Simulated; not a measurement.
# TiS2: valence-band photoemission

Wanted: projected DOS of TiS2, weighted into photoemission and X-ray emission spectra, at several levels of theory.

Program: an electronic-structure code. Level of theory: DFT, PBE, plane-wave PAW, default files, scalar-relativistic, in the first sound run; inputs show where later runs differ. Results are calculated unless marked as measured.

Most raw output is cut from this account.

The database entry behind the starting cell is an old determination (1949), so it need not match the best structure at ambient conditions.

## 1. The structure

It takes space group P-3m1 (No. 164, trigonal). Conventional cell: a = 3.412 Å, b = 3.412 Å, c = 5.695 Å, α = 90.00°, β = 90.00°, γ = 120.00°. Nearest to Ti lie 6 S at 2.43 Å. Nearest to S lie 3 Ti at 2.43 Å. Farther neighbours and most contacts between anions are not listed.

## 2. Self-consistent run, DOS and bands

The base run gives the projected DOS, from which the spectra are built. The DOS is taken on a denser mesh than the density.

File input.yaml:

```yaml
crystal:
  lattice:
    - [3.412, 0.0, 0.0]
    - [-1.706, 2.9548786777, 0.0]
    - [0.0, 0.0, 5.695]
  atoms:
    - { symbol: Ti, position: [0.0, 0.0, 0.0] }
    - { symbol: S, position: [0.6666666667, 0.3333333333, 0.75] }
    - { symbol: S, position: [0.3333333333, 0.6666666667, 0.25] }
kpoints:
  mp_grid: { grid: [12, 12, 6] }
  band_path:
    path:
      - [[0.0, 0.0, 0.0], [0.5, 0.0, 0.0], [0.333333, 0.333333, 0.0], [0.0, 0.0, 0.0], [0.0, 0.0, 0.5], [0.5, 0.0, 0.5], [0.333333, 0.333333, 0.5], [0.0, 0.0, 0.5]]
      - [[0.5, 0.0, 0.5], [0.5, 0.0, 0.0]]
      - [[0.333333, 0.333333, 0.5], [0.333333, 0.333333, 0.0]]
    npoints: 10
scf:
  occupations: { method: fermi_dirac, width: 0.02 }
  n_extra_bands: 10
hamiltonian:
  xc: pbe
  pseudopotentials: { kind: paw }
output:
  forces: true
  stress: true
  dos:
    projected: true
    de: 0.05
    e_range: [-28, 12]
    nscf_kmesh: { grid: [18, 18, 8] }
  fatbands: true
  write_density: true
  write_potential: true
  elf: true
  volumetric_format: npy
```

Command:

```bash
> dft run input.yaml --threads 2 --pin off --max-ram 4096MiB --backend cpu --events-out ev --progress --plain --runs-dir out
```

Run time: 15 s. Hardware: 2 threads of Intel Xeon Platinum 8488C (Sapphire Rapids), shared host; peak memory 0.52 GiB.

Numbers from this step:

| Property | Result |
| --- | --- |
| free energy | -4307.6653 eV |
| energy at zero smearing | -4307.6649 eV |
| smearing term TS | 7.07e-4 eV |
| Fermi energy | 7.806 eV |
| symmetry operations | 12 |
| pressure | 0.4116 GPa |
| zero of energy | Fermi level |
| share of occupied states in no projected shell | 0.0092 of the occupied states in the window |
| DOS at the Fermi level | 0.1756 states/eV/cell |

Electronic bands along the path, in eV, zero at the Fermi level; # counts the bands kept:

| point | #5 | #6 | #7 | #8 | #9 | #10 | #11 | #12 |
| --- | --- | --- | --- | --- | --- | --- | --- | --- |
| Γ | -2.76 | -0.02 | 0.08 | 0.08 | 0.50 | 0.50 | 0.91 | 3.44 |
| halfway | -2.90 | -2.59 | -1.23 | -0.78 | 0.45 | 1.45 | 1.61 | 3.37 |
| M | -2.89 | -2.63 | -2.62 | -1.58 | 0.22 | 1.52 | 1.92 | 3.67 |
| halfway | -2.95 | -2.85 | -2.59 | -2.26 | 0.91 | 1.58 | 1.84 | 3.15 |
| K | -4.08 | -2.62 | -2.62 | -2.33 | 1.16 | 1.78 | 1.78 | 2.96 |
| halfway | -3.28 | -2.61 | -1.99 | -0.90 | 0.72 | 1.53 | 1.74 | 2.83 |
| Γ | -2.76 | -0.02 | 0.08 | 0.08 | 0.50 | 0.50 | 0.91 | 3.44 |
| halfway | -2.74 | -1.17 | -0.01 | -0.01 | 0.49 | 0.49 | 1.33 | 3.59 |
| A | -2.72 | -2.43 | -0.10 | -0.10 | 0.48 | 0.48 | 1.50 | 3.74 |
| halfway | -2.62 | -2.61 | -1.33 | -1.19 | 0.44 | 1.52 | 1.95 | 2.89 |
| L | -2.80 | -2.79 | -1.25 | -1.24 | -0.04 | 1.52 | 1.89 | 3.35 |
| halfway | -2.93 | -2.92 | -2.15 | -1.64 | 0.61 | 1.58 | 1.72 | 3.15 |
| H | -3.81 | -3.01 | -2.19 | -2.19 | 1.18 | 1.47 | 1.47 | 3.63 |
| halfway | -2.72 | -2.34 | -2.05 | -1.31 | 0.90 | 1.22 | 1.98 | 3.00 |
| A | -2.72 | -2.43 | -0.10 | -0.10 | 0.48 | 0.48 | 1.50 | 3.74 |
| jump to L | -2.80 | -2.79 | -1.25 | -1.24 | -0.04 | 1.52 | 1.89 | 3.35 |
| halfway | -2.88 | -2.72 | -1.87 | -1.40 | 0.14 | 1.52 | 1.91 | 3.58 |
| M | -2.89 | -2.63 | -2.62 | -1.58 | 0.22 | 1.52 | 1.92 | 3.67 |
| jump to H | -3.81 | -3.01 | -2.19 | -2.19 | 1.18 | 1.47 | 1.47 | 3.63 |
| halfway | -4.09 | -2.62 | -2.39 | -2.39 | 1.17 | 1.61 | 1.61 | 3.29 |
| K | -4.08 | -2.62 | -2.62 | -2.33 | 1.16 | 1.78 | 1.78 | 2.96 |

Of the projections kept (Ti s, Ti d, S s, S p, not projected), the largest for each band there; the rest of the weight can lie on other orbitals:

| point | #5 | #6 | #7 | #8 | #9 | #10 | #11 | #12 |
| --- | --- | --- | --- | --- | --- | --- | --- | --- |
| Γ | Ti d 0.51 | S p 0.98 | S p 0.99 | S p 0.99 | Ti d 0.98 | Ti d 0.98 | Ti d 0.79 | S p 0.51 |
| M | S p 0.56 | S p 0.97 | S p 0.54 | S p 0.97 | Ti d 0.77 | Ti d 1.00 | Ti d 0.87 | Ti d 0.55 |
| K | S p 0.73 | S p 0.75 | S p 0.75 | S p 0.97 | Ti d 0.92 | Ti d 0.77 | Ti d 0.77 | Ti d 0.64 |
| Γ | Ti d 0.51 | S p 0.98 | S p 0.99 | S p 0.99 | Ti d 0.98 | Ti d 0.98 | Ti d 0.79 | S p 0.51 |
| A | Ti d 0.52 | S p 0.97 | S p 0.99 | S p 0.99 | Ti d 0.98 | Ti d 0.98 | Ti d 0.69 | S p 0.52 |
| L | S p 0.57 | S p 0.63 | S p 0.96 | S p 0.97 | Ti d 0.83 | Ti d 1.00 | Ti d 0.89 | Ti d 0.55 |

The DOS has structure finer than the step of the table below, so its rows give means over 1 eV, whole bins alone (the curve runs from -15.2 to 9.18 eV). Peaks (eV: height): total -11.9: 7.46, -2.7: 9.34, 1.6: 7.28, 1.8: 6.77; S 3p -4.3: 3.59, -2.7: 5.75, -1.4: 2.51, 3.2: 1.67; Ti 3d -2.7: 3.35, 0.7: 3.39, 1.6: 6.25, 1.8: 5.61; S 3s -11.9: 6.67; Ti 4s -13.3: 0.248, -4.5: 0.164, 1.9: 0.122, 8.3: 0.444.

* holds the states left over by the projection beside any projected weight of its own. DOS against E, zero at the Fermi level; means over each step; values in states/eV/cell:

| E (eV) | total | S 3p | Ti 3d | S 3s | Ti 4s | Ti 4p* |
| --- | --- | --- | --- | --- | --- | --- |
| -14 | 0.0642 | 5.6e-4 | 3.0e-5 | 0.0371 | 0.0263 | 7.9e-5 |
| -13 | 0.828 | 0.0212 | 0.00905 | 0.576 | 0.216 | 0.00423 |
| -12 | 3.11 | 0.0499 | 0.222 | 2.73 | 0.0873 | 0.0191 |
| -11 | 0 | 0 | 0 | 0 | 0 | 0 |
| -10 | 0 | 0 | 0 | 0 | 0 | 0 |
| -9 | 0 | 0 | 0 | 0 | 0 | 0 |
| -8 | 0 | 0 | 0 | 0 | 0 | 0 |
| -7 | 0 | 0 | 0 | 0 | 0 | 0 |
| -6 | 0 | 0 | 0 | 0 | 0 | 0 |
| -5 | 1.19 | 0.845 | 0.204 | 0.0247 | 0.0992 | 0.0129 |
| -4 | 2.54 | 1.93 | 0.410 | 0.0694 | 0.0882 | 0.0413 |
| -3 | 3.92 | 2.60 | 1.14 | 0.0678 | 0.0441 | 0.0598 |
| -2 | 2.57 | 2.00 | 0.446 | 0.0630 | 0.0187 | 0.0465 |
| -1 | 1.59 | 1.30 | 0.236 | 0.0191 | 0.00382 | 0.0269 |
| 0 | 0.762 | 0.267 | 0.461 | 0.0107 | 0.00590 | 0.0165 |
| 1 | 2.68 | 0.492 | 2.11 | 0.0160 | 0.0134 | 0.0445 |
| 2 | 2.76 | 0.421 | 2.28 | 0.00853 | 0.0331 | 0.0212 |
| 3 | 2.51 | 0.902 | 1.42 | 0.0721 | 0.00393 | 0.114 |
| 4 | 1.49 | 0.521 | 0.823 | 0.0724 | 0.00861 | 0.0604 |
| 5 | 0 | 0 | 0 | 0 | 0 | 0 |
| 6 | 0.257 | 0.00727 | 0.00402 | 0.00213 | 0.0115 | 0.232 |
| 7 | 1.54 | 0.0776 | 0.0232 | 0.0272 | 0.202 | 1.21 |
| 8 | 2.21 | 0.120 | 0.0311 | 0.0800 | 0.346 | 1.63 |

Sums over each group's atoms; a table of it gives point samples, which can step over narrow peaks. The DOS of the group by E, zero at the Fermi level; values in states/eV:

| E (eV) | S2: S 3p | Ti1: Ti 3d | S2: S 3s | Ti1: Ti 4s |
| --- | --- | --- | --- | --- |
| -14 | 0 | 0 | 0 | 0 |
| -12 | 0.0830 | 0.499 | 5.61 | 0.0872 |
| -10 | 0 | 0 | 0 | 0 |
| -8 | 0 | 0 | 0 | 0 |
| -6 | 0 | 0 | 0 | 0 |
| -4 | 1.69 | 0.355 | 0.0624 | 0.0695 |
| -2 | 1.88 | 0.393 | 0.0613 | 0.0192 |
| 0 | 0.102 | 0.143 | 0.00249 | 0.00105 |
| 2 | 0.390 | 1.58 | 0.00659 | 0.0290 |
| 4 | 0.412 | 0.699 | 0.0780 | 0.00831 |
| 6 | 0.00697 | 0.00417 | 0.00207 | 0.0105 |
| 8 | 0.115 | 0.0283 | 0.0763 | 0.337 |

This run's widths, added to any smearing of the DOS itself: Gaussian 0.2 eV, Lorentzian 0.1 eV plus 0.05 an eV of depth. Table of intensity by binding energy, zero at the Fermi level; values in % of the maximum within 13 eV:

| binding energy (eV) | 60 eV | 1486.7 eV | 5414.7 eV |
| --- | --- | --- | --- |
| -1.0 | 0.607 | 0.399 | 0.199 |
| -0.5 | 0.909 | 0.565 | 0.255 |
| 0.0 | 2.98 | 1.69 | 0.556 |
| 0.5 | 10.3 | 5.80 | 1.68 |
| 1.0 | 20.7 | 11.7 | 3.44 |
| 1.5 | 35.5 | 21.9 | 6.70 |
| 2.0 | 36.8 | 20.7 | 7.12 |
| 2.5 | 69.8 | 27.6 | 9.05 |
| 3.0 | 60.8 | 25.2 | 8.15 |
| 3.5 | 32.0 | 17.4 | 7.32 |
| 4.0 | 32.1 | 19.4 | 7.59 |
| 4.5 | 34.7 | 20.6 | 7.86 |
| 5.0 | 16.9 | 10.2 | 4.47 |
| 5.5 | 4.49 | 2.90 | 1.43 |
| 6.0 | 1.79 | 1.38 | 0.826 |
| 6.5 | 1.14 | 1.07 | 0.755 |
| 7.0 | 0.869 | 1.01 | 0.799 |
| 7.5 | 0.749 | 1.07 | 0.912 |
| 8.0 | 0.712 | 1.22 | 1.10 |
| 8.5 | 0.741 | 1.47 | 1.38 |
| 9.0 | 0.845 | 1.90 | 1.82 |
| 9.5 | 1.06 | 2.61 | 2.55 |
| 10.0 | 1.48 | 3.89 | 3.85 |
| 10.5 | 2.40 | 6.57 | 6.53 |
| 11.0 | 4.84 | 13.6 | 13.6 |
| 11.5 | 14.3 | 40.4 | 40.4 |
| 12.0 | 34.8 | 98.6 | 98.6 |
| 12.5 | 21.8 | 64.7 | 64.9 |
| 13.0 | 10.5 | 33.1 | 33.5 |
| 13.5 | 5.47 | 17.5 | 17.8 |
| 14.0 | 2.52 | 7.84 | 7.93 |
| 14.5 | 1.39 | 4.14 | 4.17 |
| 15.0 | 0.902 | 2.62 | 2.63 |

Maxima picked by a test of local sharpness, so broad peaks and shoulders can be missing; peaks within 0.45 eV of a curve's cut are left out. Valence peaks, by row:

| photon energy (eV) | binding energy (eV) | height (% of the maximum within 13 eV) | main shell | its share (%) |
| --- | --- | --- | --- | --- |
| 60 | 12.05 | 35.22 | S 3s | 75.76 |
| 60 | 4.35 | 38.97 | Ti 3d | 54.03 |
| 60 | 2.7 | 100 | Ti 3d | 72.89 |
| 60 | 1.6 | 35.92 | Ti 3d | 50.11 |
| 1487 | 12.05 | 100 | S 3s | 98.23 |
| 1487 | 4.3 | 23.2 | S 3p | 77.78 |
| 1487 | 2.75 | 36.05 | S 3p | 77.56 |
| 1487 | 1.55 | 22.08 | S 3p | 84.29 |
| 5415 | 12.05 | 100 | S 3s | 98.67 |
| 5415 | 4.35 | 8.51 | S 3p | 48.59 |
| 5415 | 2.75 | 10.98 | S 3p | 58.41 |

The intensity has structure finer than the step of the table below, so its rows give means over 1 eV, whole bins alone (the curve runs from -15.2 to 1.38 eV). Peaks (eV: height): Ti L-alpha -2.7: 99.9; S K-beta -2.7: 99.8; S K-beta, E along x -2.7: 101; S K-beta, E along y -2.7: 101; S K-beta, E along z -2.7: 97.4.

Shapes are the site's partial DOS without matrix elements, which overweights lines from ligand s bands. Intensity against emission energy less the core level's binding energy, zero at the Fermi level; means over each step; values in % of the unpolarised maximum:

| emission energy less the core level's binding energy (eV) | Ti L-alpha | S K-beta | S K-beta, E along x | S K-beta, E along y | S K-beta, E along z | S L2,3 |
| --- | --- | --- | --- | --- | --- | --- |
| -14 | 0.915 | 0.668 | 0.613 | 0.613 | 0.779 | 9.07 |
| -13 | 3.82 | 1.30 | 1.15 | 1.15 | 1.60 | 38.2 |
| -12 | 10.4 | 1.70 | 1.44 | 1.44 | 2.20 | 82.9 |
| -11 | 3.13 | 1.15 | 1.05 | 1.05 | 1.35 | 19.0 |
| -10 | 0.962 | 1.14 | 1.13 | 1.13 | 1.18 | 4.16 |
| -9 | 0.693 | 1.50 | 1.51 | 1.51 | 1.48 | 1.84 |
| -8 | 0.775 | 2.25 | 2.29 | 2.29 | 2.16 | 1.06 |
| -7 | 1.20 | 3.97 | 4.09 | 4.09 | 3.74 | 0.710 |
| -6 | 3.24 | 10.3 | 10.8 | 10.8 | 9.33 | 0.602 |
| -5 | 19.1 | 40.6 | 42.4 | 42.4 | 37.1 | 1.64 |
| -4 | 35.6 | 69.8 | 72.2 | 72.2 | 65.1 | 3.36 |
| -3 | 75.4 | 89.1 | 89.7 | 89.7 | 88.0 | 3.49 |
| -2 | 50.0 | 86.1 | 84.1 | 84.1 | 90.0 | 3.22 |
| -1 | 22.0 | 54.3 | 50.0 | 50.0 | 63.0 | 1.23 |
| 0 | 5.17 | 16.6 | 14.8 | 14.8 | 20.1 | 0.258 |

Shapes are the site's partial DOS without matrix elements, which overweights lines from ligand s bands. Emission peaks, by row:

| line | energy (eV) | height (%) |
| --- | --- | --- |
| Ti L-alpha | -12.05 | 12.32 |
| Ti L-alpha | -4.25 | 35.86 |
| Ti L-alpha | -2.7 | 100 |
| S K-beta | -4.15 | 71.33 |
| S K-beta | -2.7 | 100 |
| S K-beta, E along x | -4.1 | 74.18 |
| S K-beta, E along x | -2.7 | 101.2 |
| S K-beta, E along y | -4.1 | 74.18 |
| S K-beta, E along y | -2.7 | 101.2 |
| S K-beta, E along z | -4.2 | 65.71 |
| S K-beta, E along z | -2.7 | 97.54 |
| S L2,3 | -12.05 | 100 |

ELF in the ac plane at fractional y = 0.000, with atoms of Ti within 0.2 Å of it. It is the smooth field of the valence electrons, not physical close to the nuclei.

Values, 23 rows by 14 columns, each cell a mean:
```
0.19 0.43 0.62 0.39 0.11 0.15 0.26 0.30 0.24 0.13 0.15 0.47 0.61 0.37
0.54 0.60 0.55 0.27 0.16 0.30 0.45 0.50 0.43 0.27 0.15 0.34 0.57 0.59
0.44 0.40 0.28 0.18 0.30 0.52 0.64 0.67 0.63 0.49 0.25 0.19 0.31 0.42
0.12 0.11 0.12 0.25 0.52 0.69 0.75 0.76 0.74 0.67 0.45 0.20 0.11 0.11
0.05 0.07 0.18 0.43 0.67 0.76 0.79 0.79 0.78 0.75 0.62 0.36 0.15 0.06
0.07 0.11 0.23 0.48 0.69 0.77 0.79 0.80 0.79 0.76 0.65 0.42 0.20 0.09
0.07 0.11 0.22 0.45 0.65 0.75 0.78 0.79 0.78 0.74 0.61 0.39 0.19 0.09
0.05 0.08 0.16 0.34 0.56 0.68 0.74 0.75 0.73 0.67 0.51 0.29 0.14 0.07
0.03 0.04 0.08 0.20 0.38 0.51 0.59 0.61 0.58 0.49 0.33 0.17 0.07 0.04
0.01 0.02 0.04 0.09 0.17 0.25 0.30 0.32 0.29 0.23 0.15 0.07 0.03 0.02
0.01 0.01 0.02 0.03 0.05 0.07 0.09 0.10 0.09 0.07 0.05 0.03 0.02 0.01
0.01 0.01 0.01 0.03 0.04 0.06 0.07 0.07 0.07 0.06 0.04 0.02 0.01 0.01
0.01 0.02 0.03 0.07 0.14 0.20 0.25 0.26 0.24 0.19 0.12 0.06 0.03 0.02
0.03 0.04 0.08 0.18 0.34 0.47 0.54 0.57 0.53 0.45 0.30 0.15 0.07 0.03
0.05 0.07 0.14 0.31 0.52 0.65 0.72 0.73 0.71 0.63 0.47 0.26 0.12 0.06
0.07 0.10 0.21 0.43 0.64 0.74 0.78 0.79 0.77 0.73 0.60 0.37 0.18 0.09
0.07 0.11 0.24 0.48 0.69 0.77 0.79 0.80 0.79 0.76 0.65 0.42 0.21 0.10
0.05 0.08 0.19 0.44 0.67 0.76 0.79 0.79 0.79 0.76 0.63 0.37 0.16 0.07
0.07 0.07 0.12 0.30 0.58 0.72 0.76 0.77 0.76 0.71 0.51 0.24 0.10 0.07
0.38 0.33 0.23 0.17 0.34 0.57 0.67 0.69 0.66 0.53 0.28 0.17 0.25 0.35
0.56 0.60 0.51 0.24 0.17 0.34 0.49 0.53 0.47 0.30 0.16 0.31 0.54 0.59
0.27 0.48 0.62 0.37 0.12 0.17 0.29 0.33 0.27 0.15 0.15 0.45 0.61 0.43
0.04 0.27 0.59 0.42 0.11 0.11 0.19 0.23 0.18 0.09 0.16 0.50 0.55 0.19
```
Columns run along a (3.4 Å), rows up along c (5.7 Å). Atoms in or near the plane, at fractional coordinates: Ti at (0.00, 0.00).

Electrostatic potential energy in the ac plane at fractional y = 0.000, with atoms of Ti within 0.2 Å of it. With pseudopotentials it is smooth inside the atoms' cores, unlike the true potential.

Ten even steps from '_' (-31 eV) to '@' (13 eV), each cell a mean:
```
______--**%%%%@@%%%%**::____
____::==##%%%%@@%%%%##==..__
::--==**%%%%%%%%%%%%##**==::
++**##%%%%%%%%%%%%%%%%####**
%%%%%%%%%%%%%%##%%%%%%%%%%%%
@@@@@@@@%%%%%%##%%%%@@@@@@@@
@@@@@@@@@@%%%%%%%%%%@@@@@@@@
@@@@@@@@@@@@%%%%%%@@@@@@@@@@
@@@@@@@@@@@@@@@@@@@@@@@@@@@@
@@@@@@@@@@@@@@@@@@@@@@@@@@@@
@@@@@@@@@@@@@@@@@@@@@@@@@@@@
@@@@@@@@@@@@@@@@@@@@@@@@@@@@
@@@@@@@@@@@@@@@@@@@@@@@@@@@@
@@@@@@@@@@@@@@@@@@@@@@@@@@@@
@@@@@@@@@@@@@@%%@@@@@@@@@@@@
@@@@@@@@@@%%%%%%%%%%@@@@@@@@
@@@@@@@@%%%%%%##%%%%@@@@@@@@
%%%%%%%%%%%%%%##%%%%%%%%%%%%
**####%%%%%%%%%%%%%%%%%%##**
::--++##%%%%%%%%%%%%%%**==--
__..::++##%%%%@@%%%%##==::__
____..--**%%%%@@%%%%**::____
______::**%%%%@@%%%%++::____
```
Columns run along a (3.4 Å; values clipped at the 3rd and 97th percentile), rows up along c (5.7 Å). Atoms in or near the plane, at fractional coordinates: Ti at (0.00, 0.00).

Valence density in the ac plane at fractional y = 0.000, with atoms of Ti within 0.2 Å of it. It is the smooth field of the valence electrons, not physical close to the nuclei.

Ten steps, logarithmic in the rise over the least value, from '0' (0.01 × 1e0 e/Å³) to '9' (9.91 × 1e0 e/Å³), each cell a mean:
```
99853222223689
88642222223578
65432223222356
33222333332223
11222333332211
11122333332211
01112333322111
00112222221100
00001122211000
00000111110000
00000000000000
00000000000000
00000111110000
00001112111000
00011222221100
01112233322110
11122333332211
11222333332211
22222333332222
55432233322345
87642222223468
99852222223689
99853221223689
```
Columns run along a (3.4 Å), rows up along c (5.7 Å). Atoms in or near the plane, at fractional coordinates: Ti at (0.00, 0.00).

The spectra weight each projected shell by its atomic cross section (Dirac–Hartree–Slater) and angular factor, for linear light with the analyser at 0° from the polarisation. Broadening, on top of any smearing of the DOS itself: a Gaussian of 0.2 eV and a Lorentzian of 0.1 eV plus 0.05 times the binding energy (full widths), Fermi edge at 300 K. Curves are cut 10 eV under the photon energy, above any shell that the free atom's threshold puts out of reach, or at the lower edge of the window: 15.2 eV at 60 eV, 15.2 eV at 1486.7 eV and 15.2 eV at 5414.7 eV. A star in tables and legends marks shells that hold the states left over by the projection (0.9 % of the filled ones), a stand-in for orbitals that the files don't project on. Dipole terms alone, which is rough above 3 keV; no background, satellites or final-state effects.

Share of each shell in the spectrum's area (%), by photon energy:

| shell | 60 eV | 1486.7 eV | 5414.7 eV |
| --- | --- | --- | --- |
| Ti 4s | 0.7 | 2.4 | 4.1 |
| Ti 3d | 51.5 | 2.6 | 0.3 |
| S 3s | 18.6 | 65.0 | 86.5 |
| S 3p | 29.2 | 29.7 | 9.0 |

Cross sections used, in Mb an electron:

| shell | 60 eV | 1486.7 eV | 5414.7 eV |
| --- | --- | --- | --- |
| Ti 4s | 0.043 | 2.3e-4 | 1.3e-5 |
| Ti 3d | 1.2 | 9.2e-5 | 4.4e-7 |
| S 3s | 0.19 | 9.8e-4 | 4.3e-5 |
| S 3p | 0.18 | 2.5e-4 | 3.5e-6 |

The DOS rests on a finite mesh, so a small value at the Fermi level is uncertain. At the Fermi level the DOS is 0.18 states/eV a cell, a small value.

(Part 1 of 3 ends here.)

[Logs are printed without paths, hosts, clocks, repeated set-up lines and the standing remarks that a program may print on its own settings, such as how far it seeks lower states.]

[Hosts, paths, dates, database ids (printed as entryN), source tags and the programs' standing remarks are cut or masked in the printed files.]

[Maps of the electrostatic potential energy from the program leave out the sawtooth potential of an applied field or a dipole correction, so their vacuum need not be flat; work functions include it.]

[Peak lists hold at most the 14 tallest peaks of each spectrum; further lines can be left out.]
